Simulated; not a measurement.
# Collinear magnetic orders of CeAs2Rh2, part 2 of 3

A self-consistent run ends on one state, which hangs on the start. Several orders of CeAs2Rh2 are therefore started and their energies compared.

Plane-wave spin-polarised DFT; first run at PBE with U = 6 eV on Ce f; each input names its own settings.

So far, largest site moment (μB): step 2 (run 1 (ferro ++)) 0.997.

In doubt: a part-filled 4f shell, where there is one, can sit in one of many states, so energies may not be the lowest and differences between runs may mislead.

## Step 3: Order 2, typed as antiferro +−

Level of this step: PBE with U = 6 eV on Ce f; plane-wave spin-polarised DFT, collinear, default PAW files, self-consistent single point.

Now an order with opposed moments, at the same cutoff and smearing.

To compare like with like, the orbital state of the lowest run so far is carried over.

Input file input.yaml:

```yaml
crystal:
  lattice:
    - [4.29569885, 0.0, 0.0]
    - [0.0, 4.29569885, 0.0]
    - [0.0, 0.0, 9.87584478]
  atoms:
    - { symbol: Ce, position: [0.0, 0.5, 0.25413435], spin: 1.0 }
    - { symbol: Ce, position: [0.5, 0.0, 0.74586565], spin: -1.0 }
    - { symbol: As, position: [0.0, 0.0, 0.5] }
    - { symbol: As, position: [0.5, 0.5, 0.5] }
    - { symbol: As, position: [0.0, 0.5, 0.86323945] }
    - { symbol: As, position: [0.5, 0.0, 0.13676055] }
    - { symbol: Rh, position: [0.0, 0.0, 0.0] }
    - { symbol: Rh, position: [0.5, 0.5, 0.0] }
    - { symbol: Rh, position: [0.0, 0.5, 0.61828151] }
    - { symbol: Rh, position: [0.5, 0.0, 0.38171849] }
magnetization:
  spin_polarized: true
kpoints:
  mp_grid: { grid: [10, 10, 6] }
hamiltonian:
  xc: pbe
  hubbard:
    occupation_matrices:
      a0_more:
        matrix:
          - [0.0077, 0.0, 0.0, 0.0003, 0.0, 0.0, 0.0]
          - [0.0, 0.6327, 0.0, 0.0, 0.0, 0.4752, 0.0]
          - [0.0, 0.0, 0.0055, 0.0, 0.0, 0.0, -0.0013]
          - [0.0003, 0.0, 0.0, 0.0093, 0.0, 0.0, 0.0]
          - [0.0, 0.0, 0.0, 0.0, 0.0071, 0.0, 0.0]
          - [0.0, 0.4752, 0.0, 0.0, 0.0, 0.3643, 0.0]
          - [0.0, 0.0, -0.0013, 0.0, 0.0, 0.0, 0.0059]
      a0_less:
        matrix:
          - [0.0072, 0.0, 0.0, 0.0, 0.0, 0.0, 0.0]
          - [0.0, 0.0044, 0.0, 0.0, 0.0, 0.0005, 0.0]
          - [0.0, 0.0, 0.0049, 0.0, 0.0, 0.0, -0.0011]
          - [0.0, 0.0, 0.0, 0.008, 0.0, 0.0, 0.0]
          - [0.0, 0.0, 0.0, 0.0, 0.0067, 0.0, 0.0]
          - [0.0, 0.0005, 0.0, 0.0, 0.0, 0.0052, 0.0]
          - [0.0, 0.0, -0.0011, 0.0, 0.0, 0.0, 0.0055]
      a1_more:
        matrix:
          - [0.0077, 0.0, 0.0, -0.0003, 0.0, 0.0, 0.0]
          - [0.0, 0.0055, 0.0, 0.0, 0.0, 0.0013, 0.0]
          - [0.0, 0.0, 0.6327, 0.0, 0.0, 0.0, -0.4752]
          - [-0.0003, 0.0, 0.0, 0.0093, 0.0, 0.0, 0.0]
          - [0.0, 0.0, 0.0, 0.0, 0.0071, 0.0, 0.0]
          - [0.0, 0.0013, 0.0, 0.0, 0.0, 0.0059, 0.0]
          - [0.0, 0.0, -0.4752, 0.0, 0.0, 0.0, 0.3643]
      a1_less:
        matrix:
          - [0.0072, 0.0, 0.0, 0.0, 0.0, 0.0, 0.0]
          - [0.0, 0.0049, 0.0, 0.0, 0.0, 0.0011, 0.0]
          - [0.0, 0.0, 0.0044, 0.0, 0.0, 0.0, -0.0005]
          - [0.0, 0.0, 0.0, 0.008, 0.0, 0.0, 0.0]
          - [0.0, 0.0, 0.0, 0.0, 0.0067, 0.0, 0.0]
          - [0.0, 0.0011, 0.0, 0.0, 0.0, 0.0055, 0.0]
          - [0.0, 0.0, -0.0005, 0.0, 0.0, 0.0, 0.0052]
    sites:
      - { site: 0, l: f, u_eff: 6.0, starting_ns: [{ spin: up, occupation_matrix: a0_more }, { spin: down, occupation_matrix: a0_less }] }
      - { site: 1, l: f, u_eff: 6.0, starting_ns: [{ spin: up, occupation_matrix: a1_less }, { spin: down, occupation_matrix: a1_more }] }
scf:
  occupations: { method: fermi_dirac, width: 0.05 }
  lower_state_search: "off"
checkpoint:
  write: ground.run
  compress: false
  write_wavefunctions: false
  write_every: 100000
```

The run is started by

```bash
$ dft run input.yaml --threads 8 --pin off --max-ram 15360MiB --backend cpu --events-out ev --progress --plain --runs-dir out
```

Numbers of over 12 decimals in the logs are rounded to 6 here.

Output:

```text
Warning: crystal.symmetry: narrowed to the stabiliser of the occupation matrices — unitary ops 8 → 4, anti-unitary 8 → 4; lowered by the specified shells (site 0, l: f), (site 1, l: f); largest admitted image defect 4.4e-16, smallest excluded 6.3e-1 — at a splitting's scale: the group the occupation matrices' own texture admits
[...]
band count auto-derived: 95, from the close of a first SCF at 93 (N_el = 152.0; filled up to band 76; 93 by the electrons, moments and atoms)
[...]
Crystal: 10 atoms, lattice volume = 182.239 Å³
Basis set: ecut = 420 eV, 3497 PW (Γ)
Bands: 93, of which v1, the nominal top of the filled ones, is band 76 counted from 1 (75 counted from 0)
Symmetry: 4 space group operations
k-points: 144 of 600 (time reversal used)
[...]
Starting moments: Σ|m| = 2 μB on 2 of 10 sites
[...]
SCF iter   1: F=—  HF=-58200.524655 eV  |F-HF|=—  |Δ(HF+E_count)|=         —  Δρ=7.45e-2 (↑7.45e-2 ↓7.45e-2)  dr2=3.72e1  dr2_m=1.10e0  M=0.000 μB ∫|m|=2.111 μB  β_m=1.00  ethr=3.10e-3  ⟨swp⟩=6.4  Hψ=90613  notcnv=0  defer=1067
[...]
SCF iter   6: F=—  HF=-58194.884369 eV  |F-HF|=—  |Δ(HF+E_count)|=   9.37e-3  Δρ=2.14e-3 (↑2.14e-3 ↓2.14e-3)  dr2=3.85e-2  dr2_m=3.85e-4  M=-0.000 μB ∫|m|=2.198 μB  β_m=0.30  ethr=1.46e-4  ⟨swp⟩=2.9  Hψ=38005  notcnv=0  defer=2596
[...]
spin-set hold released at iteration 6 (site moments contracting): the magnetisation degrees of freedom join the quasi-Newton model from the next iteration; the mixer history was flushed
SCF iter   7: F=—  HF=-58194.892431 eV  |F-HF|=—  |Δ(HF+E_count)|=   8.06e-3  Δρ=1.33e-3 (↑1.33e-3 ↓1.33e-3)  dr2=1.03e-2  dr2_m=1.59e-4  M=-0.000 μB ∫|m|=2.198 μB  β_m=0.52  ethr=2.53e-5  ⟨swp⟩=2.1  Hψ=42346  notcnv=0  defer=2560
[...]
SCF iter  16: F=-58194.900304 eV  HF=-58194.900304 eV  |F-HF|=2.57e-8  |Δ(HF+E_count)|=   1.49e-7  Δρ=2.60e-6 (↑2.60e-6 ↓2.60e-6)  dr2=6.24e-8  dr2_m=2.60e-9  M=-0.000 μB ∫|m|=2.198 μB  ethr=2.23e-11  ⟨swp⟩=5.0  Hψ=85064  notcnv=0
SCF 1, on 93 bands, converged in 16 iterations: F = -58194.900304 eV; the run's SCF on all bands comes behind
[...]
The result of the SCF on 93 bands, without forces or a stress, told ahead of the SCF on all bands, whose result is the run's:
SCF converged after 16 iterations
Magnetization: -0.0000 μB (76.0000 up, 76.0000 down)
Absolute magnetization: 2.1628 μB (∫|ρ↑−ρ↓|, with the PAW one-centre terms)
[...]
Per-site moments (μB) at R_I (Å): [(0.998322, 1.337230), (-0.998322, 1.337230), (-9.660537084945137e-10, 1.008542), (1.1311202933589736e-9, 1.008542), (0.0038005, 0.997906), (-0.00380051, 0.997906), (-4.868503559805894e-8, 1.046600), (-3.8234109035245916e-8, 1.046600), (0.00756921, 0.997906), (-0.00756921, 0.997906)]
Free energy (F): -58194.900304 eV
[...]
Internal energy: -58194.845931 eV  (E = F + TS)
E sigma→0 (E₀):  -58194.873117 eV
Entropy (-TS):   -0.054372 eV (-5.437 meV/atom)
Fermi energy:    16.888485 eV
[...]
--- Specified on-site occupations, and those of the state reported ---
  electrons in the specified blocks: 2.1488 specified, 2.1485 found
  site 1 (l=f) ↓: largest change of an orbital's occupation 0.0002; electrons 1.0325 specified, 1.0324 found; spectral distance 0.0001
  site 0 (l=f) ↑: largest change of an orbital's occupation 0.0002; electrons 1.0325 specified, 1.0324 found; spectral distance 0.0001
[...]
--- Band table (eV; the first three rows and the last of 288) ---
  k-point 0 ↑: bands = [... 72 lower, 16.1530, 16.4902, 16.5967, 17.2690, 18.0944, 18.1736, 18.2572, 18.4912, ... 13 higher]
  k-point 1 ↑: bands = [... 72 lower, 16.0861, 16.4088, 16.5967, 17.3063, 18.1408, 18.1894, 18.2387, 18.3898, ... 13 higher]
  k-point 2 ↑: bands = [... 72 lower, 16.0134, 16.2525, 16.5967, 17.3692, 17.7580, 18.0997, 18.6001, 18.7240, ... 13 higher]
  k-point 143 ↓: bands = [... 72 lower, 15.1931, 15.3275, 15.3352, 15.5112, 15.5426, 16.9898, 16.9933, 19.7391, ... 13 higher]
Bands: 95, of which v1, the nominal top of the filled ones, is band 76 counted from 1 (75 counted from 0)
[...]
Starting moments: Σ|m| = 2 μB on 2 of 10 sites; this step starts from the density that it was given
iter 1 solved again at ethr=2.86e-7 eV; its pass at ethr=3.10e-3 eV (dr2=4.35e-4 eV) is discarded
SCF iter   1: F=—  HF=-58194.900304 eV  |F-HF|=—  |Δ(HF+E_count)|=         —  Δρ=2.62e-6 (↑2.62e-6 ↓2.62e-6)  dr2=6.02e-8  dr2_m=2.65e-9  M=-0.000 μB ∫|m|=2.198 μB  β_m=0.30  ethr=2.86e-7  ⟨swp⟩=4.0  Hψ=171642  notcnv=0
eigensolver tolerance schedule: the retry pair's looser diagonalisation over-reported the residual by 7228.00 of it (diagonalisation noise at 2.01 of the residual, at the tolerance the schedule requests for it); recorded, not acted on — ethr = c·dr2/N_el stays at c = 1.0e-1
[...]
SCF iter   2: F=-58194.900304 eV  HF=-58194.900304 eV  |F-HF|=2.24e-8  |Δ(HF+E_count)|=   7.35e-7  Δρ=1.72e-6 (↑1.72e-6 ↓1.72e-6)  dr2=8.82e-9  dr2_m=2.38e-9  M=-0.000 μB ∫|m|=2.198 μB  ethr=3.96e-11  ⟨swp⟩=9.0  Hψ=120548  notcnv=0
SCF 2 converged in 2 iterations: F = -58194.900304 eV  dr2 = 8.82e-9
SCF converged after 18 iterations (16 of them on 93 bands)
Magnetization: -0.0000 μB (76.0000 up, 76.0000 down)
Absolute magnetization: 2.1628 μB (∫|ρ↑−ρ↓|, with the PAW one-centre terms)
[...]
Per-site moments (μB) at R_I (Å): [(0.998322, 1.337230), (-0.998322, 1.337230), (4.801290233018612e-10, 1.008542), (8.328366281758846e-10, 1.008542), (0.00380045, 0.997906), (-0.00380045, 0.997906), (-3.720513534279092e-8, 1.046600), (-3.01200121678896e-8, 1.046600), (0.00756916, 0.997906), (-0.00756916, 0.997906)]
Free energy (F): -58194.900304 eV
[...]
Internal energy: -58194.845930 eV  (E = F + TS)
E sigma→0 (E₀):  -58194.873117 eV
Entropy (-TS):   -0.054373 eV (-5.437 meV/atom)
Fermi energy:    16.888474 eV
[...]
--- Specified on-site occupations, and those of the state reported ---
  electrons in the specified blocks: 2.1488 specified, 2.1485 found
[...]
--- Band table (eV; the first three rows and the last of 288) ---
  k-point 0 ↑: bands = [... 72 lower, 16.1530, 16.4902, 16.5967, 17.2690, 18.0944, 18.1736, 18.2572, 18.4912, ... 15 higher]
  k-point 1 ↑: bands = [... 72 lower, 16.0861, 16.4088, 16.5967, 17.3063, 18.1408, 18.1895, 18.2387, 18.3898, ... 15 higher]
  k-point 2 ↑: bands = [... 72 lower, 16.0134, 16.2525, 16.5967, 17.3692, 17.7580, 18.0997, 18.6001, 18.7240, ... 15 higher]
  k-point 143 ↓: bands = [... 72 lower, 15.1930, 15.3275, 15.3352, 15.5112, 15.5426, 16.9898, 16.9932, 19.7391, ... 15 higher]
Occupation matrices written to <dir>
```

It took 3 min on 8 threads of Arm Neoverse V2, shared host; peak memory 4.2 GiB; 24 min of CPU time.

Site moment by atom:

```
atom  site moment (μB)
 Ce1             0.998
 Ce2            -0.998
 As3             0.000
 As4             0.000
 As5             0.004
 As6            -0.004
 Rh7             0.000
 Rh8             0.000
 Rh9             0.008
Rh10            -0.008
```

The run ends antiferromagnetic, with moments up to 0.998 μB.

## Step 4: Start 3: antiferro q=(1/2,1/2,0) +−+−

Wavevectors q are in fractions of the reciprocal vectors of the first cell as typed.

The shells start from the occupation matrices of the lowest run so far, in the hope that the orders share one orbital state.

The cell is doubled to 20 atoms to hold this order.

Input file input.yaml:

```yaml
crystal:
  lattice:
    - [8.5913977, 0.0, 0.0]
    - [4.29569885, 4.29569885, 0.0]
    - [0.0, 0.0, 9.87584478]
  atoms:
    - { symbol: Ce, position: [0.75, 0.5, 0.25413435], spin: 1.0 }
    - { symbol: Ce, position: [0.25, 0.5, 0.25413435], spin: -1.0 }
    - { symbol: Ce, position: [0.25, 0.0, 0.74586565], spin: 1.0 }
    - { symbol: Ce, position: [0.75, 0.0, 0.74586565], spin: -1.0 }
    - { symbol: As, position: [0.0, 0.0, 0.5] }
    - { symbol: As, position: [0.5, 0.0, 0.5] }
    - { symbol: As, position: [0.0, 0.5, 0.5] }
    - { symbol: As, position: [0.5, 0.5, 0.5] }
    - { symbol: As, position: [0.75, 0.5, 0.86323945] }
    - { symbol: As, position: [0.25, 0.5, 0.86323945] }
    - { symbol: As, position: [0.25, 0.0, 0.13676055] }
    - { symbol: As, position: [0.75, 0.0, 0.13676055] }
    - { symbol: Rh, position: [0.0, 0.0, 0.0] }
    - { symbol: Rh, position: [0.5, 0.0, 0.0] }
    - { symbol: Rh, position: [0.0, 0.5, 0.0] }
    - { symbol: Rh, position: [0.5, 0.5, 0.0] }
    - { symbol: Rh, position: [0.75, 0.5, 0.61828151] }
    - { symbol: Rh, position: [0.25, 0.5, 0.61828151] }
    - { symbol: Rh, position: [0.25, 0.0, 0.38171849] }
    - { symbol: Rh, position: [0.75, 0.0, 0.38171849] }
magnetization:
  spin_polarized: true
kpoints:
  mp_grid: { grid: [5, 10, 6] }
hamiltonian:
  xc: pbe
  hubbard:
    occupation_matrices:
      a0_more:
        matrix:
          - [0.0077, 0.0, 0.0, 0.0003, 0.0, 0.0, 0.0]
          - [0.0, 0.6325, 0.0, 0.0, 0.0, 0.4752, 0.0]
          - [0.0, 0.0, 0.0055, 0.0, 0.0, 0.0, -0.0013]
          - [0.0003, 0.0, 0.0, 0.0093, 0.0, 0.0, 0.0]
          - [0.0, 0.0, 0.0, 0.0, 0.0071, 0.0, 0.0]
          - [0.0, 0.4752, 0.0, 0.0, 0.0, 0.3644, 0.0]
          - [0.0, 0.0, -0.0013, 0.0, 0.0, 0.0, 0.0059]
      a0_less:
        matrix:
          - [0.0072, 0.0, 0.0, 0.0, 0.0, 0.0, 0.0]
          - [0.0, 0.0044, 0.0, 0.0, 0.0, 0.0005, 0.0]
          - [0.0, 0.0, 0.0048, 0.0, 0.0, 0.0, -0.0011]
          - [0.0, 0.0, 0.0, 0.0081, 0.0, 0.0, 0.0]
          - [0.0, 0.0, 0.0, 0.0, 0.0067, 0.0, 0.0]
          - [0.0, 0.0005, 0.0, 0.0, 0.0, 0.0052, 0.0]
          - [0.0, 0.0, -0.0011, 0.0, 0.0, 0.0, 0.0055]
      a1_more:
        matrix:
          - [0.0077, 0.0, 0.0, -0.0003, 0.0, 0.0, 0.0]
          - [0.0, 0.0055, 0.0, 0.0, 0.0, 0.0013, 0.0]
          - [0.0, 0.0, 0.6325, 0.0, 0.0, 0.0, -0.4752]
          - [-0.0003, 0.0, 0.0, 0.0093, 0.0, 0.0, 0.0]
          - [0.0, 0.0, 0.0, 0.0, 0.0071, 0.0, 0.0]
          - [0.0, 0.0013, 0.0, 0.0, 0.0, 0.0059, 0.0]
          - [0.0, 0.0, -0.4752, 0.0, 0.0, 0.0, 0.3644]
      a1_less:
        matrix:
          - [0.0072, 0.0, 0.0, 0.0, 0.0, 0.0, 0.0]
          - [0.0, 0.0048, 0.0, 0.0, 0.0, 0.0011, 0.0]
          - [0.0, 0.0, 0.0044, 0.0, 0.0, 0.0, -0.0005]
          - [0.0, 0.0, 0.0, 0.0081, 0.0, 0.0, 0.0]
          - [0.0, 0.0, 0.0, 0.0, 0.0067, 0.0, 0.0]
          - [0.0, 0.0011, 0.0, 0.0, 0.0, 0.0055, 0.0]
          - [0.0, 0.0, -0.0005, 0.0, 0.0, 0.0, 0.0052]
    sites:
      - { site: 0, l: f, u_eff: 6.0, starting_ns: [{ spin: up, occupation_matrix: a0_more }, { spin: down, occupation_matrix: a0_less }] }
      - { site: 1, l: f, u_eff: 6.0, starting_ns: [{ spin: up, occupation_matrix: a0_less }, { spin: down, occupation_matrix: a0_more }] }
      - { site: 2, l: f, u_eff: 6.0, starting_ns: [{ spin: up, occupation_matrix: a1_more }, { spin: down, occupation_matrix: a1_less }] }
      - { site: 3, l: f, u_eff: 6.0, starting_ns: [{ spin: up, occupation_matrix: a1_less }, { spin: down, occupation_matrix: a1_more }] }
scf:
  occupations: { method: fermi_dirac, width: 0.05 }
  lower_state_search: "off"
checkpoint:
  write: ground.run
  compress: false
  write_wavefunctions: false
  write_every: 100000
```

Output:

```text
[...]
Crystal: 20 atoms, lattice volume = 364.478 Å³
Basis set: ecut = 420 eV, 7077 PW (Γ)
Bands: 185, of which v1, the nominal top of the filled ones, is band 152 counted from 1 (151 counted from 0)
Symmetry: 4 space group operations
k-points: 72 of 300 (time reversal used)
[...]
Starting moments: Σ|m| = 4 μB on 4 of 20 sites
[...]
k-point 1 ↑: bands = [... 148 lower, 16.0846, 16.0851, 16.4089, 16.5967, 17.0002, 17.0037, 17.3063, 18.1482, ... 32 higher]
  k-point 2 ↑: bands = [... 148 lower, 15.9582, 16.0136, 16.2526, 16.5967, 16.9933, 16.9968, 17.3695, 17.7581, ... 32 higher]
  k-point 71 ↓: bands = [... 148 lower, 16.4172, 16.4172, 16.5782, 16.5782, 16.9323, 16.9323, 17.0553, 17.0553, ... 32 higher]
Occupation matrices written to <dir>
[key lines of the parts left out:]
SCF converged after 21 iterations (19 of them on 185 bands)
Magnetization: 0.0000 μB (152.0000 up, 152.0000 down)
Free energy (F): -116389.800729 eV
Fermi energy:    16.888898 eV
```

Wall time 4.4 min (8 threads); peak memory 7.9 GiB.

Site moment by atom:

```
atom  site moment (μB)
 Ce1             0.998
 Ce2            -0.998
 Ce3             0.998
 Ce4            -0.998
 As5             0.000
 As6             0.000
 As7             0.000
 As8             0.000
 As9            -0.001
As10             0.001
As11            -0.001
As12             0.001
Rh13             0.000
Rh14             0.000
Rh15             0.000
Rh16             0.000
Rh17            -0.005
Rh18             0.005
Rh19            -0.005
Rh20             0.005
```

The run ends antiferromagnetic, with moments up to 0.998 μB.

(Part 2 of 3 ends here.)

[Logs and program files are shortened in this print: banners, set-up blocks, solver, clock and traceback lines can be left out without a mark of their own.]

[Logs are printed without paths, hosts, clocks, repeated set-up lines and the standing remarks that a program may print on its own settings, such as how far it seeks lower states.]

[Hosts, paths, dates, database ids (printed as entryN), source tags and the programs' standing remarks are cut or masked in the printed files.]

[Where a cell is said to come from a database of computed structures, the database is the Materials Project.]
